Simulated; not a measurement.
# LaGe2Pt2 (P4/nmm): lattice stability ahead of a resistivity run, part 2 of 2

The plan: relax LaGe2Pt2 (P4/nmm), check its phonons, and, if the lattice is stable, compute its Eliashberg function and ρ(T).

DFT PBEsol, scalar-relativistic, plane waves, PAW; PAW set soft_1.

So far. Step 2 (Relaxation): The largest force is now 0.0021 eV/Å and the largest stress component 0.0016 GPa. Step 3 (Tight relaxation): The largest force is now 6.4e-4 eV/Å and the largest stress component 0.0022 GPa, small enough for phonons. The relaxed cell has a = 4.381, c = 9.930 Å (conventional setting).

**4. Lattice stability: q 2×2×1, k 4×4×2**

Before any scattering is computed, the phonons show whether the structure is a minimum.

File input.yaml:

```yaml
crystal:
  lattice:
    - [4.3814505641, 0.0, 0.0]
    - [0.0, 4.3814505641, 0.0]
    - [0.0, 0.0, 9.929640828]
  atoms:
    - { symbol: La, position: [0.0, 0.5, 0.2527820497] }
    - { symbol: La, position: [0.5, 0.0, 0.7472179503] }
    - { symbol: Ge, position: [0.5, 0.5, 0.5] }
    - { symbol: Ge, position: [0.0, 0.0, 0.5] }
    - { symbol: Ge, position: [0.0, 0.5, 0.8713142744] }
    - { symbol: Ge, position: [0.5, 0.0, 0.1286857256] }
    - { symbol: Pt, position: [0.5, 0.5, 0.0] }
    - { symbol: Pt, position: [0.0, 0.0, 0.0] }
    - { symbol: Pt, position: [0.0, 0.5, 0.6233973275] }
    - { symbol: Pt, position: [0.5, 0.0, 0.3766026725] }
kpoints:
  mp_grid: { grid: [4, 4, 2] }
hamiltonian:
  xc: pbesol
  pseudopotentials: { kind: paw, paw: { folder: soft_1 }, xc_functional: pbe }
scf:
  occupations: { method: methfessel_paxton, width: 0.2 }
output:
  eigenvalues: true
phonons:
  method: dfpt
  qmesh: [2, 2, 1]
  temperatures: { t_max: 1000, t_step: 50 }
  qpath:
    path:
      - [[0.0, 0.0, 0.0], [0.0, 0.5, 0.0], [0.5, 0.5, 0.0], [0.0, 0.0, 0.0], [0.0, 0.0, 0.5], [0.0, 0.5, 0.5], [0.5, 0.5, 0.5], [0.0, 0.0, 0.5]]
      - [[0.0, 0.5, 0.0], [0.0, 0.5, 0.5]]
      - [[0.5, 0.5, 0.0], [0.5, 0.5, 0.5]]
    npoints: 10
```

Command:

```
$ dft run input.yaml --threads 8 --pin off --max-ram 20480MiB --backend cpu --events-out ev --progress --plain --runs-dir out
```

Numbers of over 12 decimals in the logs are rounded to 6 here.

The program printed:

```text
[...]
Crystal: 10 atoms, lattice volume = 190.620 Å³
Basis set: ecut = 420 eV, 3761 PW (Γ), exchange–correlation on 60×60×144 points (8 copies of the dense FFT grid, shifted against one another)
Bands: 90, of which v1, the nominal top of the filled ones, is band 75 counted from 1 (74 counted from 0)
Symmetry: 16 space group operations
k-points: 12 of 32
[...]
SCF iter   1: F=—  HF=-78915.031322 eV  |F-HF|=—  |Δ(HF+E_count)|=         —  Δρ=4.11e-1  dr2=7.34e2  ethr=3.10e-3  ⟨swp⟩=5.6  Hψ=7421  notcnv=0
automatic band count: the SCF goes on with 105 bands, as 90 were too few: they end inside the smearing window of the response
[...]
SCF iter   2: F=—  HF=-78898.595300 eV  |F-HF|=—  |Δ(HF+E_count)|=    1.64e1  S|Δr|=    0.00e0  Δρ=2.24e-1  dr2=2.09e2  ethr=3.10e-3  ⟨swp⟩=2.2  Hψ=2539  notcnv=0  defer=130
[...]
SCF iter  23: F=-78888.375766 eV  HF=-78888.375766 eV  |F-HF|=0.00e0  |Δ(HF+E_count)|=  1.46e-11  S|Δr|=    0.00e0  Δρ=3.46e-8  dr2=3.64e-12  ethr=1.00e-12  ⟨swp⟩=12.1  Hψ=7541  notcnv=0
SCF 1 converged in 23 iterations: F = -78888.375766 eV  dr2 = 3.64e-12
[...]
phonons: the bands overlap, so this run is a metal and interpolates without the dipole-dipole term. If the crystal is really an insulator or semiconductor, its LO-TO splitting is missing
NSCF: frozen V_eff on 12 k-points
[...]
DFPT response loops at q = (0, 0, 0) (fractional): preconditioner auto → Kerker (q_TF=auto, 2.621 Å⁻¹) (partly filled bands, converged f_vac=0.000); β = 1.00, the filter's whole step (`scf.mixing.beta` (0.50) is not read by the response loops under this deck's `scf.mixing.preconditioner`; to damp them name `kerker` or `kerker_dos`, under which they read `scf.mixing.beta`, and type it under 1.00, their step now; both keys bind the ground state too); Anderson in place of MSR1; while a model of the screening serves, it and β = 1 on shorter waves in the place of filter and β
[...]
SCF converged after 23 iterations
Stability not checked: this state was not tested for a lower state beside it, because cold or Methfessel-Paxton smearing, or corrected tetrahedra, fill the levels in a way that the test cannot read (fill_not_monotonic; see scf.lower_state_search)
Free energy (F): -78888.375766 eV
[...]
Internal energy: -78888.378715 eV  (E = F + TS)
E sigma→0 (E₀):  -78888.376503 eV
Entropy (-TS):   0.002950 eV (0.295 meV/atom)
Fermi energy:    16.004442 eV
Step filling:    the computed levels leave a gap of 0.1239 eV = 0.6 smearing widths at the electron count; against every level under it full and every level over it empty, smearing changes F+E_penalty+E_count by +7.204 meV and its σ→0 estimate by +6.466 meV
[...]
--- Band table (eV; the first three rows and the last of 12) ---
  k-point 0: bands = [... 71 lower, 15.2136, 15.2136, 15.9342, 16.4849, 16.8627, 17.5036, 17.5036, 17.9227, ... 26 higher]
  k-point 1: bands = [... 71 lower, 15.0356, 15.6526, 15.8079, 16.4781, 16.5495, 16.8405, 17.9328, 17.9368, ... 26 higher]
  k-point 2: bands = [... 71 lower, 15.0882, 15.4138, 16.1987, 16.7942, 16.8407, 17.0193, 17.6628, 17.7298, ... 26 higher]
  k-point 11: bands = [... 71 lower, 14.2074, 14.3900, 14.3900, 14.8718, 14.8718, 15.2471, 15.2471, 18.1518, ... 26 higher]
--- Phonons (Γ-DFPT): 10 representative perturbations + reference (Σ response iterations 54) ---
  ASR residual: 6.704e-5 → 0.000e0 eV/Å²; symmetrization residual: 4.089e-5 eV/Å²
  ASR residual per site (eV/Å²): 1.52e-5 1.52e-5 4.55e-5 4.55e-5 6.70e-5 6.70e-5 3.39e-5 3.39e-5 4.49e-5 4.49e-5
  Γ frequencies (cm⁻¹): -21.30 -21.30 0.00 0.00 0.00 57.42 57.42 61.58 77.36 77.36 87.32 87.32 94.72 103.87 103.87 108.94 111.85 115.41 159.28 180.03 180.03 191.48 191.48 202.53 202.53 203.09 228.66 231.66 235.02 235.02
--- Phonons (arbitrary-q DFPT): 3 irreducible q on the 2×2×1 mesh ---
  q = [0.0000, 0.0000, 0.0000] (star 1, of the zone-centre solve; hermiticity 6.52e-6, symmetrization 2.16e-12): -21.30 -21.30 -0.00 0.00 0.00 57.42 57.42 61.58 77.36 77.36 87.32 87.32 94.72 103.87 103.87 108.94 111.85 115.41 159.28 180.03 180.03 191.48 191.48 202.53 202.53 203.09 228.66 231.66 235.02 235.02
  q = [0.0000, -0.5000, 0.0000] (star 2, 15 solved perturbations in 270 linear systems a pass and spin channel, the states on 18 of 32 k-point pairs; hermiticity 7.05e-6, symmetrization 1.01e-12): -49.24 -49.24 12.07 12.07 61.82 61.82 64.78 64.78 77.94 77.94 96.39 96.39 100.76 100.76 107.60 107.60 115.98 115.98 171.37 171.37 183.16 183.16 190.87 190.87 216.31 216.31 217.55 217.55 230.59 230.59
[...]
sum rule: each row above includes the acoustic sum rule's correction from the zone centre's row sums; it moved no ω² by more than (0.50 cm⁻¹)²
  mesh force constants: q→R imaginary residual 1.11e-17; ASR residual 6.704e-5 → 0.000e0 eV/Å²; symmetrization residual 3.553e-15 eV/Å²
  interpolated dispersion: 93 rows × 30 modes
  density of states and harmonic sums: on the 14×14×7 q-mesh, interpolated from the force constants of a 2×2×1 supercell (no non-analytic term)
  largest difference from the sums on the solved wave vectors: F 1.04e-1 eV, S 1.52e-4 and C_V 4.86e-5 eV/K
  zero-point energy: 0.232112 eV/cell   skipped modes (ω ≤ 0): 241, of them read as no rigid motion or as one in doubt: 238 (1.690e0 modes/cell left out, lowest -50.62 cm⁻¹)   left out of the sums: 5.64e-2 of the cell's modes: C_V's classical limit lies that fraction below 3 k_B per atom; for a crystal, a wire or a layer, F and S can be off by more, and a phonons.interpolated_qmesh denser along its periods is the remedy for the sampling
```

Run time: 3.7 min. Hardware: 8 threads of Intel Xeon Platinum 8223CL at 3.00GHz (Skylake/Cascade Lake), shared host; peak memory 5.6 GiB.

Reading the cycles: dr2 is the Hartree energy of the density residual (eV), the measure of convergence; HF is the Harris–Foulkes estimate of the energy, which meets the free energy F at convergence.

This step gave:

| Item | Value |
| --- | --- |
| share of imaginary modes in the plain interpolation between solved wavevectors | 0.056 |
| highest frequency, solved or plainly interpolated | 235.1 cm⁻¹ |

Solved on the 2×2×1 mesh alone; all other wavevectors are interpolated, and an axis with one point has no dispersion of its own. The phonon branches at the labelled points (cm⁻¹):

```tsv
point	branch 1	branch 2	branch 3	branch 4	branch 27	branch 28	branch 29	branch 30
Γ	-21	-21	0	0	229	232	235	235
halfway	-42	-34	-19	43	229	229	230	231
X	-49	-49	12	12	218	218	231	231
halfway	24	24	41	41	224	224	232	232
M	44	44	66	66	221	221	235	235
halfway	-36	11	35	36	217	228	230	235
Γ	-21	-21	0	0	229	232	235	235
halfway	-23	-23	21	21	229	231	235	235
Z	-24	-24	36	36	230	231	235	235
halfway	-42	-37	6	38	229	229	231	231
R	-49	-49	-10	-10	217	217	231	231
halfway	26	26	41	41	223	223	233	233
A	53	53	69	69	221	221	235	235
halfway	-36	-17	36	40	217	228	231	235
Z	-24	-24	36	36	230	231	235	235
jump to X	-49	-49	12	12	218	218	231	231
halfway	-49	-49	5	5	217	217	231	231
R	-49	-49	-10	-10	217	217	231	231
jump to M	44	44	66	66	221	221	235	235
halfway	48	48	68	68	221	221	235	235
A	53	53	69	69	221	221	235	235
```

Lowest modes at the softest wavevector of the mesh. The modes at q = (0.000, 0.500, 0.000) (shares of kinetic energy by element, %) (negative means imaginary):

```tsv
mode	frequency (cm⁻¹)	La %	Ge %	Pt %
1	-49.2	0	15	85
2	-49.2	0	15	85
3	12.1	2	10	88
4	12.1	2	10	88
5	61.8	6	22	72
6	61.8	6	22	72
```

Displacements in mode 1 (-49.2 cm⁻¹), the largest set to 1, in the home cell:
```
La1 0.00 0.00 0.00
La2 0.07 0.00 0.00
Ge3 0.00 0.00 0.00
Ge4 0.10 0.00 0.00
Ge5 0.00 0.00 0.00
Ge6 0.69 0.00 0.00
Pt7 0.00 0.00 0.00
Pt8 1.00 0.00 0.00
Pt9 0.00 0.00 0.00
Pt100.08 0.00 0.00
```

Displacements in mode 4 (12.1 cm⁻¹), the largest set to 1, in the home cell:
```
La1  0.00  0.00  0.12
La2  0.00 -0.13  0.00
Ge3  0.00  0.00 -0.12
Ge4  0.00 -0.14  0.00
Ge5  0.00  0.00 -0.54
Ge6  0.00 -0.18  0.00
Pt7  0.00  0.00 -0.13
Pt8  0.00  1.00  0.00
Pt9  0.00  0.00 -0.36
Pt10 0.00 -0.10  0.00
```

Among the solved wavevectors the lowest mode, translations apart, is -49.2 cm⁻¹, imaginary.

**5. Lattice stability: q 2×2×1, k 6×6×2**

An imaginary mode on so few k-points may come from the sampling, so the phonons are repeated with another k mesh.

input.yaml, as its differences from that of step 4:

```diff
@@ -17,3 +17,3 @@
 kpoints:
-  mp_grid: { grid: [4, 4, 2] }
+  mp_grid: { grid: [6, 6, 2] }
 hamiltonian:
```

The mesh is denser.

The program printed:

```text
[...]
Crystal: 10 atoms, lattice volume = 190.620 Å³
Basis set: ecut = 420 eV, 3761 PW (Γ), exchange–correlation on 60×60×144 points (8 copies of the dense FFT grid, shifted against one another)
Bands: 90, of which v1, the nominal top of the filled ones, is band 75 counted from 1 (74 counted from 0)
Symmetry: 16 space group operations
k-points: 20 of 72
[...]
SCF iter   1: F=—  HF=-78915.041188 eV  |F-HF|=—  |Δ(HF+E_count)|=         —  Δρ=4.17e-1  dr2=7.49e2  ethr=3.10e-3  ⟨swp⟩=5.5  Hψ=12348  notcnv=0
[...]
SCF iter  21: F=-78888.362224 eV  HF=-78888.362224 eV  |F-HF|=1.46e-11  |Δ(HF+E_count)|=  2.91e-11  S|Δr|=    0.00e0  Δρ=5.22e-8  dr2=8.55e-12  ethr=1.00e-12  ⟨swp⟩=12.7  Hψ=13336  notcnv=0
SCF 1 converged in 21 iterations: F = -78888.362224 eV  dr2 = 8.55e-12
[...]
SCF converged after 21 iterations
[...]
Free energy (F): -78888.362224 eV
[...]
Internal energy: -78888.360792 eV  (E = F + TS)
E sigma→0 (E₀):  -78888.361866 eV
Entropy (-TS):   -0.001433 eV (-0.143 meV/atom)
Fermi energy:    16.061229 eV
[...]
--- Band table (eV; the first three rows and the last of 20) ---
  k-point 0: bands = [... 71 lower, 15.1288, 15.1288, 15.8172, 16.4682, 16.9564, 17.4866, 17.4866, 17.8836, ... 26 higher]
  k-point 1: bands = [... 71 lower, 15.0170, 15.6909, 15.7061, 16.4723, 16.5185, 16.9254, 17.8701, 17.9067, ... 26 higher]
  k-point 2: bands = [... 71 lower, 15.0573, 15.8550, 15.9093, 16.4982, 17.1628, 17.2494, 17.3892, 17.7210, ... 26 higher]
  k-point 19: bands = [... 71 lower, 14.1047, 14.3630, 14.3630, 14.9378, 14.9378, 15.4624, 15.4624, 18.1337, ... 26 higher]
[...]
ASR residual: 5.967e-5 → 0.000e0 eV/Å²; symmetrization residual: 4.112e-5 eV/Å²
[...]
--- Phonons (arbitrary-q DFPT): 3 irreducible q on the 2×2×1 mesh ---
[...]
interpolated dispersion: 93 rows × 30 modes
[...]
```

It took 6.2 min on 8 threads; peak memory 7.2 GiB.

Numbers from this step:

* share of imaginary modes in the plain interpolation between solved wavevectors: 0.0284
* highest frequency, solved or plainly interpolated: 244.5 cm⁻¹

Solved on the 2×2×1 mesh alone; all other wavevectors are interpolated, and an axis with one point has no dispersion of its own. The phonon branches at the labelled points (cm⁻¹):

```tsv
point	branch 1	branch 2	branch 3	branch 4	branch 27	branch 28	branch 29	branch 30
Γ	0	0	0	22	229	233	233	244
halfway	-27	-17	13	46	225	226	230	238
X	-42	-42	38	38	214	214	230	230
halfway	33	33	48	48	220	220	232	232
M	48	48	62	62	219	219	234	234
halfway	18	28	38	40	214	225	233	235
Γ	0	0	0	22	229	233	233	244
halfway	12	12	26	26	229	233	233	244
Z	15	15	37	37	229	233	233	244
halfway	-27	9	13	41	226	226	229	238
R	-41	-41	35	35	214	214	231	231
halfway	34	34	48	48	220	220	233	233
A	55	55	65	65	219	219	234	234
halfway	17	20	38	42	213	228	230	236
Z	15	15	37	37	229	233	233	244
jump to X	-42	-42	38	38	214	214	230	230
halfway	-41	-41	37	37	214	214	230	230
R	-41	-41	35	35	214	214	231	231
jump to M	48	48	62	62	219	219	234	234
halfway	52	52	63	63	219	219	234	234
A	55	55	65	65	219	219	234	234
```

Lowest modes at the softest wavevector of the mesh. Modes at q = (0.000, 0.500, 0.000), with each element's share of the kinetic energy (negative means imaginary):

```tsv
mode	frequency (cm⁻¹)	La %	Ge %	Pt %
1	-41.7	1	18	81
2	-41.7	1	18	81
3	38.4	1	13	85
4	38.4	1	13	85
5	60.9	5	22	72
6	60.9	5	22	72
```

Displacements in mode 1 (-41.7 cm⁻¹), the largest set to 1, in the home cell:
```
La1 0.00 0.00 0.00
La2 0.13 0.00 0.00
Ge3 0.00 0.00 0.00
Ge4 0.13 0.00 0.00
Ge5 0.00 0.00 0.00
Ge6 0.75 0.00 0.00
Pt7 0.00 0.00 0.00
Pt8 1.00 0.00 0.00
Pt9 0.00 0.00 0.00
Pt100.08 0.00 0.00
```

Displacements in mode 5 (60.9 cm⁻¹), the largest set to 1, in the home cell:
```
La1  0.00  0.00  0.00
La2  0.32  0.00  0.00
Ge3  0.00  0.00  0.00
Ge4  0.92  0.00  0.00
Ge5  0.00  0.00  0.00
Ge6 -0.08  0.00  0.00
Pt7  0.00  0.00  0.00
Pt8 -0.13  0.00  0.00
Pt9  0.00  0.00  0.00
Pt10 1.00  0.00  0.00
```

The modes has structure finer than the step of the table below, so its rows give means over 10 cm⁻¹, whole bins alone (the curve runs from -52.1 to 262 cm⁻¹). Peaks (cm⁻¹: height): Ge 42.7: 0.0266, 171.1: 0.196, 180.9: 0.216, 200.7: 0.214, 218.4: 0.126, 232.3: 0.207; La 100.0: 0.340; Pt -22.5: 0.0309, 44.7: 0.120, 76.3: 0.182, 115.8: 0.130, 200.7: 0.0579, 232.3: 0.0469.

Phonopy on the run's constants, 13x13x7 mesh, Gaussian sigma 2.2 cm⁻¹. Table of modes by wavenumber; means over each step; values in 1/cm⁻¹/cell:

```tsv
wavenumber (cm⁻¹)	Ge	La	Pt
-40	0.00321	1.2e-4	0.0149
-30	0.00393	2.5e-4	0.0178
-20	0.00510	4.2e-4	0.0232
-10	0.00290	4.5e-4	0.0115
0	0.00110	4.2e-4	0.00415
10	0.00628	0.00172	0.0248
20	0.00843	0.00207	0.0361
30	0.00993	0.00321	0.0443
40	0.0191	0.00737	0.0861
50	0.0201	0.00741	0.0881
60	0.0203	0.00634	0.0874
70	0.0233	0.00819	0.137
80	0.0185	0.0237	0.136
90	0.0132	0.0837	0.0539
100	0.0162	0.289	0.0571
110	0.0118	0.131	0.104
120	0.00607	0.0125	0.0964
130	2.5e-4	5.7e-4	0.00870
140	0	0	5.0e-7
150	4.2e-4	2.5e-6	8.5e-7
160	0.0218	5.9e-4	3.6e-4
170	0.148	0.00469	0.00857
180	0.186	0.00526	0.0283
190	0.101	0.00283	0.0211
200	0.151	0.00451	0.0397
210	0.0797	0.00108	0.0153
220	0.111	0.00158	0.0123
230	0.159	0.00138	0.0328
240	0.0499	3.1e-4	0.00872
250	0.00212	1.0e-5	1.9e-4
```

No LO-TO term; unit eigenvectors of the mass-weighted matrix. The modes at Γ (shares of kinetic energy by element, %):

```tsv
mode	frequency (cm⁻¹)	symmetry	La %	Ge %	Pt %
1	0.0	unnamed	21	22	58
2	0.0	unnamed	21	22	58
3	0.0	unnamed	21	22	58
4	22.0	Eg	1	21	78
5	22.0	Eg	1	21	78
6	57.0	Eu	0	20	79
7	57.0	Eu	0	20	79
8	76.4	B1g	0	0	100
9	80.8	Eg	2	18	80
10	80.8	Eg	2	18	80
11	90.1	Eg	94	1	5
12	90.1	Eg	94	1	5
13	103.6	A1g	96	0	4
14	105.7	Eu	77	3	21
15	105.7	Eu	77	3	21
16	108.8	A2u	38	7	55
17	111.0	A1g	3	8	88
18	114.9	A2u	37	6	57
19	157.7	B1g	0	100	0
20	181.6	Eu	3	80	17
21	181.6	Eu	3	80	17
22	197.2	Eg	2	78	20
23	197.2	Eg	2	78	20
24	200.6	Eu	0	75	25
25	200.6	Eu	0	75	25
26	202.4	A2u	4	80	16
27	228.7	A2u	0	85	15
28	232.8	Eg	2	82	17
29	232.8	Eg	2	82	17
30	244.5	A1g	0	92	8
```

Displacements in mode 4 (22.0 cm⁻¹), the largest set to 1:
```
La1  0.00 -0.10  0.00
La2  0.00  0.10  0.00
Ge3  0.00 -0.06  0.00
Ge4  0.00  0.06  0.00
Ge5  0.00  0.85  0.00
Ge6  0.00 -0.85  0.00
Pt7  0.00 -1.00  0.00
Pt8  0.00  1.00  0.00
Pt9  0.00  0.08  0.00
Pt10 0.00 -0.08  0.00
```

Displacements in mode 26 (202.4 cm⁻¹), the largest set to 1:
```
La1  0.00  0.00 -0.16
La2  0.00  0.00 -0.16
Ge3  0.00  0.00  1.00
Ge4  0.00  0.00  1.00
Ge5  0.00  0.00 -0.09
Ge6  0.00  0.00 -0.09
Pt7  0.00  0.00  0.04
Pt8  0.00  0.00  0.04
Pt9  0.00  0.00 -0.27
Pt10 0.00  0.00 -0.27
```

Among the solved wavevectors the lowest mode, translations apart, is -41.7 cm⁻¹, imaginary.

**6. Results**

| Property | Result |
| --- | --- |
| phonon run of the rows without a label of their own | PBEsol, q 2×2×1, k 6×6×2 |
| softest mode on the q mesh | -41.7 cm⁻¹ at q = (0, 0.5, 0) |
| highest frequency, solved or plainly interpolated | 245 cm⁻¹ |

What this shows: The lattice is dynamically unstable at this level: a mode at q = (0, 0.5, 0) is imaginary, 41.7i cm⁻¹, so no harmonic coupling constant or resistivity is defined for this structure. These meshes are coarse, and single modes of a metal can move by tens of cm⁻¹ with the k mesh. The mode is weak and these meshes are coarse, so a denser k mesh or another smearing could remove it. Spin–orbit coupling, left out here, matters for Pt. The PAW files were made for PBE; under other functionals the run regenerates their frozen core.

[Logs are printed without paths, hosts, clocks, repeated set-up lines and the standing remarks that a program may print on its own settings, such as how far it seeks lower states.]

[Hosts, paths, dates, database ids (printed as entryN), source tags and the programs' standing remarks are cut or masked in the printed files.]
